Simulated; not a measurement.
# Optical response of a layer of Ga2SO (model structure), part 2 of 2

Wanted: the polarisability per area and the absorbance of a Ga2SO (model structure) sheet. The structure is a model built here, which may or may not match a known phase.

DFT, PBE, plane-wave PAW, default files, scalar-relativistic, independent-particle optical response without local fields.

So far: The starting structure; Relaxation.

**3. Ground state and bands**

First the ground state: is it a metal or has it a gap?

This step: DFT, PBE, plane-wave PAW, default files, scalar-relativistic, ground state.

Contents of input.yaml:

```yaml
crystal:
  lattice:
    - [3.3754525821, -2.9e-09, 0.0]
    - [1.6877262936, 2.9232276839, 0.0]
    - [0.0, 0.0, 32.2285568518]
  atoms:
    - { symbol: Ga, position: [0.6666666667, 0.6666666667, 0.3625294122] }
    - { symbol: Ga, position: [0.6666666667, 0.6666666667, 0.2854713962] }
    - { symbol: S, position: [0.3333333333, 0.3333333333, 0.2482432811] }
    - { symbol: O, position: [0.0, 0.0, 0.3801020035] }
  periodic: [true, true, false]
kpoints:
  mp_grid: { grid: [9, 9, 1] }
  band_path:
    path:
      - [0.0, 0.0, 0.0]
      - [0.0, -0.5, 0.0]
      - [0.33333333, -0.33333333, 0.0]
      - [0.0, 0.0, 0.0]
    npoints: 20
scf:
  occupations: { method: fermi_dirac, width: 0.05 }
  n_extra_bands: 8
hamiltonian:
  xc: pbe
  pseudopotentials: { kind: paw }
output:
  forces: true
  stress: true
  populations: true
  write_bands: true
  write_density: true
  write_potential: true
  elf: true
  volumetric_format: npy
```

Started as:

```console
> dft run input.yaml --threads 4 --pin off --max-ram 8192MiB --backend cpu --events-out ev --progress --plain --runs-dir out
```

Numbers of over 12 decimals in the logs are rounded to 6 here.

The program printed:

```text
[...]
Crystal: 4 atoms, lattice volume = 318.006 Å³
Basis set: ecut = 420 eV, 6263 PW (Γ), exchange–correlation on 48×48×432 points (8 copies of the dense FFT grid, shifted against one another)
Bands: 27, of which v1, the nominal top of the filled ones, is band 19 counted from 1 (18 counted from 0)
Symmetry: 6 space group operations
[...]
k-points: 12 of 81 (time reversal used)
[...]
SCF iter   1: F=—  HF=-9036.747026 eV  |F-HF|=—  |Δ(HF+E_count)|=         —  Δρ=1.89e-3  dr2=4.18e-2  ethr=1.77e-3  ⟨swp⟩=9.4  Hψ=2149  notcnv=0  defer=8
[...]
SCF iter  10: F=-9036.743264 eV  HF=-9036.743265 eV  |F-HF|=1.37e-8  |Δ(HF+E_count)|=   3.75e-8  Δρ=1.44e-6  dr2=1.03e-8  ethr=7.81e-12  ⟨swp⟩=13.4  Hψ=2654  notcnv=0
SCF 1 converged in 10 iterations: F = -9036.743264 eV  dr2 = 1.03e-8
[...]
NSCF: frozen V_eff on 61 k-points
WARN: The output density's exchange-correlation potential varies sharply where the density is thin. Do not read a vacuum level from v_tot or v_xc, or from such a field of the output density. On a cell that repeats whose density bears no net charge and no dipole along the vacuum's axis use v_es (v_loc + v_h of the components); under efield.dipole_correction with no amplitude use v_es + v_field, which holds any externa [...]
SCF converged after 10 iterations
an eigenvalue changed by more than its tolerance at an iteration that met the thresholds in force, so the SCF went on 2 times, its first undamped step at iteration 9: the last check found none over its tolerance
Free energy (F): -9036.743264 eV
[...]
Internal energy: -9036.743264 eV  (E = F + TS)
E sigma→0 (E₀):  -9036.743264 eV
Entropy (-TS):   -0.000000 eV (-0.000 meV/atom)
Fermi energy:    -5.359696 eV
[...]
--- Forces (eV/Å), atoms counted from 1 ---
  atom   1  Ga    -0.00000000     0.00000000    -0.00049350
  atom   2  Ga     0.00000000    -0.00000000    -0.00050305
  atom   3  S     -0.00000000     0.00000000     0.00054138
  atom   4  O     -0.00000000     0.00000000     0.00046563
  max |Σ_I F_I| component: 1.05e-5 eV/Å
--- 2D stress c σ (N/m, compression-positive) ---
        0.007156      -0.000000       0.000000
       -0.000000       0.007156       0.000000
        0.000000       0.000000       0.000000
  P = ½ c Tr σ = 0.0072 N/m
--- Band table (eV; the first three rows and the last of 12) ---
  k-point 0: bands = [... 15 lower, -8.6767, -7.0817, -6.0683, -6.0683, -4.6904, -1.2961, -0.4536, -0.1800, ... 4 higher]
  k-point 1: bands = [... 15 lower, -8.7877, -7.0263, -6.7265, -6.2923, -4.2974, -0.8449, -0.3321, -0.0861, ... 4 higher]
  k-point 2: bands = [... 15 lower, -9.0574, -8.4992, -6.7829, -6.3840, -3.5162, -1.5737, -0.5580, 0.3491, ... 4 higher]
  k-point 11: bands = [... 15 lower, -10.0960, -8.3358, -8.0328, -6.9918, -2.7113, -1.8449, -1.5773, 0.5035, ... 4 higher]
  the weakly bound empty levels are not read free of the cell's end (no_gap_told)
--- Löwdin populations: 4 sites ---
  site symbol       q [e]
     0     Ga     12.2745
     1     Ga     12.8956
     2      S      6.0512
     3      O      6.6386
  spilling = 0.003684 (of n_electrons = 38.000000)
```

Wall time 8.7 s (4 threads of AMD EPYC 7R13 (Zen 3), shared host); peak memory 0.79 GiB.

Reading the cycles: dr2 is the Hartree energy of the density residual (eV), the measure of convergence; HF is the Harris–Foulkes estimate of the energy, which meets the free energy F at convergence.

This step gave:

```
free energy                  : -9036.7433 eV
Fermi energy                 : -5.360 eV
gap by band count            : 1.378 eV
electrons                    : 38
symmetry operations          : 6
gap on the path              : 1.378 eV
least direct gap on the path : 1.378 eV
```

There is a gap, 1.38 eV on the path, so no carriers' term is needed.

The electronic bands at the labelled points (eV, zero at the Fermi level; v1 is the highest filled band, c1 the lowest empty one):

| point | v4 | v3 | v2 | v1 | c1 | c2 | c3 | c4 |
| --- | --- | --- | --- | --- | --- | --- | --- | --- |
| Γ | -3.32 | -1.72 | -0.71 | -0.71 | 0.67 | 4.06 | 4.91 | 5.18 |
| halfway | -3.77 | -3.25 | -1.55 | -0.99 | 2.01 | 3.52 | 4.66 | 5.76 |
| M | -3.40 | -3.34 | -2.20 | -1.52 | 2.00 | 2.77 | 3.56 | 6.06 |
| halfway | -3.76 | -3.18 | -2.87 | -1.50 | 2.46 | 3.23 | 4.31 | 5.34 |
| K | -4.74 | -2.98 | -2.67 | -1.63 | 2.65 | 3.52 | 3.78 | 5.86 |
| halfway | -3.93 | -3.17 | -2.38 | -0.93 | 2.47 | 3.77 | 4.79 | 5.39 |
| Γ | -3.32 | -1.72 | -0.71 | -0.71 | 0.67 | 4.06 | 4.91 | 5.18 |

Valence density in the ca plane at fractional y = 0.667, with atoms of Ga within 0.2 Å of it. It is the smooth field of the valence electrons, not physical close to the nuclei.

Ten steps, logarithmic in the rise over the least value, from '0' (0 e/Å³) to '9' (29 e/Å³), each cell a mean:
```
00000000000111221111122100000000000000000000
00000000000013663212466310000000000000000000
00000000000015996212699410000000000000000000
00000000000014885212588410000000000000000000
00000000000112442111243200000000000000000000
00000000001111111000111100000000000000000000
00000000001221100000011110000000000000000000
00000000001221100000011110000000000000000000
00000000001111110000011110000000000000000000
```
Atoms in or near the plane, at fractional coordinates: Ga at (0.36, 0.67), Ga at (0.29, 0.67).

Electrostatic potential energy in the ca plane at fractional y = 0.667, with atoms of Ga within 0.2 Å of it. With pseudopotentials it is smooth inside the atoms' cores, unlike the true potential.

Values in eV, 5 rows by 16 columns, each cell a mean:
```
  0   0   0   0   0   0  -1  -6 -22 -13 -13 -22  -5  -1   0   0
  0   0   0   0   0   0  -1  -8 -28 -20 -20 -28  -9  -1   0   0
  0   0   0   0   0   0  -1  -6 -22 -14 -14 -22  -5  -1   0   0
  0   0   0   0   0   0  -2  -8  -6  -4  -4  -6  -2   0   0   0
  0   0   0   0   0   0  -2  -8  -6  -4  -4  -5  -2   0   0   0
```
Atoms in or near the plane, at fractional coordinates: Ga at (0.36, 0.67), Ga at (0.29, 0.67).

**4. Spectrum**

The spectrum is a sum over vertical transitions between filled and empty bands at the fixed density, so many empty bands are needed.

This step: DFT, PBE, plane-wave PAW, default files, scalar-relativistic, independent-particle optical response without local fields.

input.yaml, the sections that differ from step 3:

```yaml
kpoints:
  mp_grid: { grid: [9, 9, 1] }
scf:
  occupations: { method: fixed }
output:
  optics:
    e_range: [0, 10]
    de: 0.05
    sigma: 0.1
    nscf_kmesh: { grid: [18, 18, 1] }
    bands: { spectra_wanted_up_to: 10 }
# crystal, hamiltonian: as in step 3
```

The program printed:

```text
[...]
Crystal: 4 atoms, lattice volume = 318.006 Å³
Basis set: ecut = 420 eV, 6263 PW (Γ)
Bands: 23, of which v1, the nominal top of the filled ones, is band 19 counted from 1 (18 counted from 0)
Symmetry: 6 space group operations
[...]
k-points: 12 of 81 (time reversal used)
[...]
SCF iter   1: F=—  HF=-9036.747223 eV  |F-HF|=—  |Δ(HF+E_count)|=         —  Δρ=1.89e-3  dr2=4.28e-2  ethr=1.77e-3  ⟨swp⟩=6.3  Hψ=1378  notcnv=0  defer=23
[...]
SCF iter  12: F=-9036.743299 eV  HF=-9036.743299 eV  |F-HF|=0.00e0  |Δ(HF+E_count)|=  1.20e-10  Δρ=2.87e-8  dr2=2.13e-12  ethr=1.00e-12  ⟨swp⟩=13.2  Hψ=1447  notcnv=0
SCF 1 converged in 12 iterations: F = -9036.743299 eV  dr2 = 2.13e-12
[...]
output.optics: what the bands over the 45 summed would add to eps1, eps2 and the energy-loss function is held between a lower and an upper bound (9 Lanczos steps). eps1, eps2 and their loss function (loss_summed_bands) are given on every row as the summed bands alone make them. Along an axis, on a row where the two bounds hold the loss function to about 1 % of the greater of itself and 0.5 % of |1/eps|, its cell (loss_completed) is given, with the completed eps1 and eps2 that it is formed of (a cell that is left empty reads nan in the table and null in the record). The two bounds hold it so along every axis on all 201 rows up to 10.000 eV. [rest of the remark cut]
SCF converged after 12 iterations
Free energy (F): -9036.743299 eV
[...]
Internal energy: -9036.743299 eV  (E = F + TS)
E sigma→0 (E₀):  -9036.743299 eV
Fermi energy:    -6.068214 eV
[...]
--- Band table (eV; the first three rows and the last of 12) ---
  k-point 0: bands = [... 15 lower, -8.6767, -7.0817, -6.0682, -6.0682, -4.6903, -1.2957 (-1.2957°), -0.4541, -0.1839]
  k-point 1: bands = [... 15 lower, -8.7877, -7.0263, -6.7265, -6.2923, -4.2973, -0.8441 (-0.8442°), -0.3318, -0.0887]
  k-point 2: bands = [... 15 lower, -9.0573, -8.4992, -6.7828, -6.3840, -3.5161, -1.5737, -0.5574, 0.3494]
  k-point 11: bands = [... 15 lower, -10.0960, -8.3358, -8.0328, -6.9917, -2.7113, -1.8449, -1.5772, 0.5035]
  ° read free of the cell's end (the report's vacuum.weakly_bound_levels)
```

Run time: 44 s. Hardware: 4 threads; peak memory 1.3 GiB.

Read-outs, printed or worked out from the files:

```
static polarisability along x                         : 3.503 Å
onset (0.5 % absorbance, or the direct gap if higher) : 2.291 eV
strongest absorbance peak                             : 6.190 eV
peak absorbance                                       : 25.87 %
least direct gap on the mesh                          : 1.378 eV
bands summed                                          : 45
spectra valid up to                                   : 14.38 eV
program's estimate of the k-sum error in Im epsilon   : 0.11 %
electrons in the f-sum                                : 13.67
```

The absorbance of the free sheet, E ∥ x or y has structure finer than the step of the table below, so its rows give means over 0.5 eV, whole bins alone (the curve runs from 0 to 10 eV). Peaks (eV: height): 4.20: 14.1, 6.20: 25.8.

Table of absorbance of the free sheet, E ∥ x or y by photon energy; means over each step:

| photon energy (eV) | absorbance of the free sheet, E ∥ x or y (%) |
| --- | --- |
| 1.0 | 0.00122 |
| 1.5 | 0.309 |
| 2.0 | 0.227 |
| 2.5 | 1.60 |
| 3.0 | 3.03 |
| 3.5 | 5.92 |
| 4.0 | 8.92 |
| 4.5 | 7.06 |
| 5.0 | 10.2 |
| 5.5 | 18.4 |
| 6.0 | 22.9 |
| 6.5 | 18.1 |
| 7.0 | 17.0 |
| 7.5 | 15.0 |
| 8.0 | 11.9 |
| 8.5 | 9.95 |
| 9.0 | 9.99 |
| 9.5 | 9.45 |

The Im polarisability per area, E ∥ x or y has structure finer than the step of the table below, so its rows give means over 0.25 eV, whole bins alone (the curve runs from 0 to 10 eV). Peaks (eV: height): 4.200: 6.19, 5.400: 7.32, 6.200: 9.11.

Im polarisability per area, E ∥ x or y against photon energy; means over each step:

| photon energy (eV) | Im polarisability per area, E ∥ x or y (Å) |
| --- | --- |
| 1.00 | 2.5e-5 |
| 1.25 | 0.0720 |
| 1.50 | 0.411 |
| 1.75 | 0.274 |
| 2.00 | 0.169 |
| 2.25 | 0.338 |
| 2.50 | 1.23 |
| 2.75 | 1.04 |
| 3.00 | 1.32 |
| 3.25 | 3.04 |
| 3.50 | 2.85 |
| 3.75 | 2.43 |
| 4.00 | 3.63 |
| 4.25 | 5.04 |
| 4.50 | 2.36 |
| 4.75 | 2.02 |
| 5.00 | 3.55 |
| 5.25 | 5.94 |
| 5.50 | 6.71 |
| 5.75 | 6.82 |
| 6.00 | 7.78 |
| 6.25 | 7.98 |
| 6.50 | 5.17 |
| 6.75 | 4.45 |
| 7.00 | 4.72 |
| 7.25 | 4.36 |
| 7.50 | 3.67 |
| 7.75 | 3.41 |
| 8.00 | 2.56 |
| 8.25 | 2.20 |
| 8.50 | 2.13 |
| 8.75 | 1.87 |
| 9.00 | 1.99 |
| 9.25 | 1.86 |
| 9.50 | 1.77 |
| 9.75 | 1.58 |

The Re polarisability per area, E ∥ x or y by photon energy:

| photon energy (eV) | Re polarisability per area, E ∥ x or y (Å) |
| --- | --- |
| 0.00 | 3.50 |
| 0.25 | 3.51 |
| 0.50 | 3.55 |
| 0.75 | 3.61 |
| 1.00 | 3.72 |
| 1.25 | 3.97 |
| 1.50 | 3.91 |
| 1.75 | 3.88 |
| 2.00 | 4.15 |
| 2.25 | 4.84 |
| 2.50 | 4.64 |
| 2.75 | 4.64 |
| 3.00 | 5.49 |
| 3.25 | 5.18 |
| 3.50 | 4.12 |
| 3.75 | 4.37 |
| 4.00 | 5.67 |
| 4.25 | 2.01 |
| 4.50 | 2.57 |
| 4.75 | 4.22 |
| 5.00 | 5.88 |
| 5.25 | 5.54 |
| 5.50 | 2.74 |
| 5.75 | 3.40 |
| 6.00 | 1.66 |
| 6.25 | -1.94 |
| 6.50 | -1.75 |
| 6.75 | -1.30 |
| 7.00 | -1.02 |
| 7.25 | -2.23 |
| 7.50 | -1.84 |
| 7.75 | -2.24 |
| 8.00 | -2.19 |
| 8.25 | -2.02 |
| 8.50 | -1.61 |
| 8.75 | -1.52 |
| 9.00 | -1.35 |
| 9.25 | -1.57 |
| 9.50 | -1.49 |
| 9.75 | -1.54 |
| 10.00 | -1.63 |

**5. Static response with local fields**

A static field by perturbation theory: the induced potential is included, and the Born charges come with it.

This step: DFT, PBE, plane-wave PAW, default files, scalar-relativistic, static field response by perturbation theory with local fields.

Edit input.yaml of step 4 so:

```diff
@@ -18,8 +18,2 @@
   pseudopotentials: { kind: paw }
-output:
-  optics:
-    e_range: [0, 10]
-    de: 0.05
-    sigma: 0.1
-    nscf_kmesh: { grid: [18, 18, 1] }
-    bands: { spectra_wanted_up_to: 10 }
+dielectric: {}
```

The program printed:

```text
[...]
Crystal: 4 atoms, lattice volume = 318.006 Å³
Basis set: ecut = 420 eV, 6263 PW (Γ), exchange–correlation on 48×48×432 points (8 copies of the dense FFT grid, shifted against one another)
Bands: 23, of which v1, the nominal top of the filled ones, is band 19 counted from 1 (18 counted from 0)
Symmetry: 6 space group operations
k-points: 25 of 81 (irreducible under 2 space group operations, time reversal used)
[...]
SCF iter   1: F=—  HF=-9036.747233 eV  |F-HF|=—  |Δ(HF+E_count)|=         —  Δρ=1.90e-3  dr2=4.29e-2  ethr=1.77e-3  ⟨swp⟩=6.4  Hψ=2883  notcnv=0  defer=49
[...]
SCF iter  11: F=-9036.743264 eV  HF=-9036.743264 eV  |F-HF|=2.15e-10  |Δ(HF+E_count)|=   5.44e-9  Δρ=1.09e-7  dr2=5.52e-11  ethr=1.00e-12  ⟨swp⟩=13.4  Hψ=3058  notcnv=0
SCF 1 converged in 11 iterations: F = -9036.743264 eV  dr2 = 5.52e-11
[...]
DFPT response loops at Γ: preconditioner auto → none (the input reference at scf.mixing.eps_inf says where Resta's filter doesn't serve); β = 0.50; Broyden in place of MSR1
── the response to a field inside a basis, on 10×10×1 k-points: an SCF that follows is theirs, and a resumed run solves both again ──
Bands: 20, of which v1, the nominal top of the filled ones, is band 19 counted from 1 (18 counted from 0)
k-points: 30 of 100 (irreducible under 2 space group operations, time reversal used)
[...]
Eigensolver: Dense (30 Hₖ)
SCF iter   1: F=—  HF=-9036.737080 eV  |F-HF|=—  |Δ(HF+E_count)|=         —  Δρ=1.40e-4  dr2=1.86e-5  ethr=1.00e-1
[...]
SCF iter   5: F=-9036.737086 eV  HF=-9036.737086 eV  |F-HF|=1.06e-10  |Δ(HF+E_count)|=   2.44e-7  Δρ=3.00e-6  dr2=1.89e-8  ethr=4.25e-9
SCF 1 converged in 5 iterations: F = -9036.737086 eV  dr2 = 1.89e-8
[...]
SCF converged after 11 iterations
Free energy (F): -9036.743264 eV
[...]
Internal energy: -9036.743264 eV  (E = F + TS)
E sigma→0 (E₀):  -9036.743264 eV
Fermi energy:    -6.068315 eV
[...]
--- Band table (eV; the first three rows and the last of 25) ---
  k-point 0: bands = [... 15 lower, -8.6767, -7.0818, -6.0683, -6.0683, -4.6905, -1.2962 (-1.2962°), -0.4537, -0.1798]
  k-point 1: bands = [... 15 lower, -8.7878, -7.0263, -6.7266, -6.2924, -4.2974, -0.8449 (-0.8450°), -0.3321, -0.0861]
  k-point 2: bands = [... 15 lower, -9.0574, -8.4993, -6.7829, -6.3841, -3.5162, -1.5738, -0.5580, 0.3491]
  k-point 24: bands = [... 15 lower, -9.5069, -8.5931, -8.1799, -6.7932, -2.6743, -1.9289, -1.4072, 0.2813]
  ° read free of the cell's end (the report's vacuum.weakly_bound_levels)
--- Dielectric response (ions clamped): 3 representative field directions + reference, inside a basis on a mesh of 100 k-points (Σ response iterations 24) ---
  ε∞ (high-frequency dielectric tensor):
        2.280208    -0.000000     0.000000
       -0.000000     2.280208    -0.000000
        0.000000    -0.000000     1.177982
  α∞ (the layer's polarisability for a field applied outside it; Å, Gaussian; ε∞ is over the cell's 32.229 Å):
        3.283308    -0.000000     0.000000
       -0.000000     3.283308    -0.000000
        0.000000    -0.000000     0.456465
  Born effective charges Z* (e; rows j = field, columns β = displacement):
    site 0:
         2.67278   -0.00000    0.00000
        -0.00000    2.67278   -0.00000
         0.00000   -0.00000    0.34202
    site 1:
         2.12350   -0.00000    0.00000
        -0.00000    2.12350   -0.00000
         0.00000   -0.00000    0.17334
    site 2:
        -2.14119    0.00000   -0.00000
         0.00000   -2.14119    0.00000
        -0.00000    0.00000   -0.17881
    site 3:
        -2.65509    0.00000   -0.00000
         0.00000   -2.65509    0.00000
        -0.00000    0.00000   -0.33654
  Z* charge neutrality: 6.805e-3 e pre-enforcement
  solved inside a basis spanned on kpoints, on 10×10×1 k-points, its susceptibility summed on 14×14×1: ε∞ is read to err by 7.2e-3, Z* by 2.1e-2 e (field_mesh: kpoints solves on kpoints); Z* is corrected for what the basis lacks
```

Elapsed: 42 s, on 4 threads; peak memory 1.4 GiB; 2.5 min of CPU time.

This step gave:

| Quantity | Value |
| --- | --- |
| static polarisability along x | 3.283 Å |

Polarisability per area with local fields (Å):

```
3.28 0.00 0.00
0.00 3.28 0.00
0.00 0.00 0.46
```

Diagonal elements. Born, by row:

| atom | Z*xx (e) | Z*yy (e) | Z*zz (e) |
| --- | --- | --- | --- |
| Ga1 | 2.673 | 2.673 | 0.342 |
| Ga2 | 2.124 | 2.124 | 0.173 |
| S3 | -2.141 | -2.141 | -0.179 |
| O4 | -2.655 | -2.655 | -0.337 |

The principal values of the polarisability per area with local fields are 0.46, 3.28 and 3.28 Å.

**6. Results**

```
gap on the path                                                   : 1.38 eV
least direct gap on the path                                      : 1.38 eV
static polarisability along x                                     : 3.50 Å
onset (0.5 % absorbance, or the direct gap if higher)             : 2.29 eV
strongest absorbance peak                                         : 6.19 eV
peak absorbance                                                   : 25.9 %
static polarisability along x (static response with local fields) : 3.28 Å
```

What this shows: At this level (PBE, independent particles) the Ga2SO sheet has a static in-plane polarisability of 3.50 Å (3.28 Å with local fields) and absorbs 0.3 % of green light at normal incidence. The gap on the path is direct, 1.38 eV. The absorbance passes 0.5 % only at 2.29 eV, 0.91 eV above the least direct gap: the lowest transitions are weak or forbidden for this polarisation, or few states take part. In the base run the highest peak of the absorbance is 25.9 % of normally incident light, at 6.19 eV (E ∥ x, up to 10 eV). With local fields and the functional's kernel the static response is 3.28 against 3.50 for independent particles (-6 %). In the base spectrum excitons and phonon-assisted transitions are missing, and so are local fields; PBE gaps are as a rule too small, which pulls the onset down and the polarisability up. In the base run ε includes the program's bounded estimate of what the bands above those summed add. In the base run the cell is 32.2 Å high, and the in-plane polarisability is (ε − 1) times that height over 4π; a run in another cell uses its own height.

[Logs are printed without paths, hosts, clocks, repeated set-up lines and the standing remarks that a program may print on its own settings, such as how far it seeks lower states.]

[Hosts, paths, dates, database ids (printed as entryN), source tags and the programs' standing remarks are cut or masked in the printed files.]
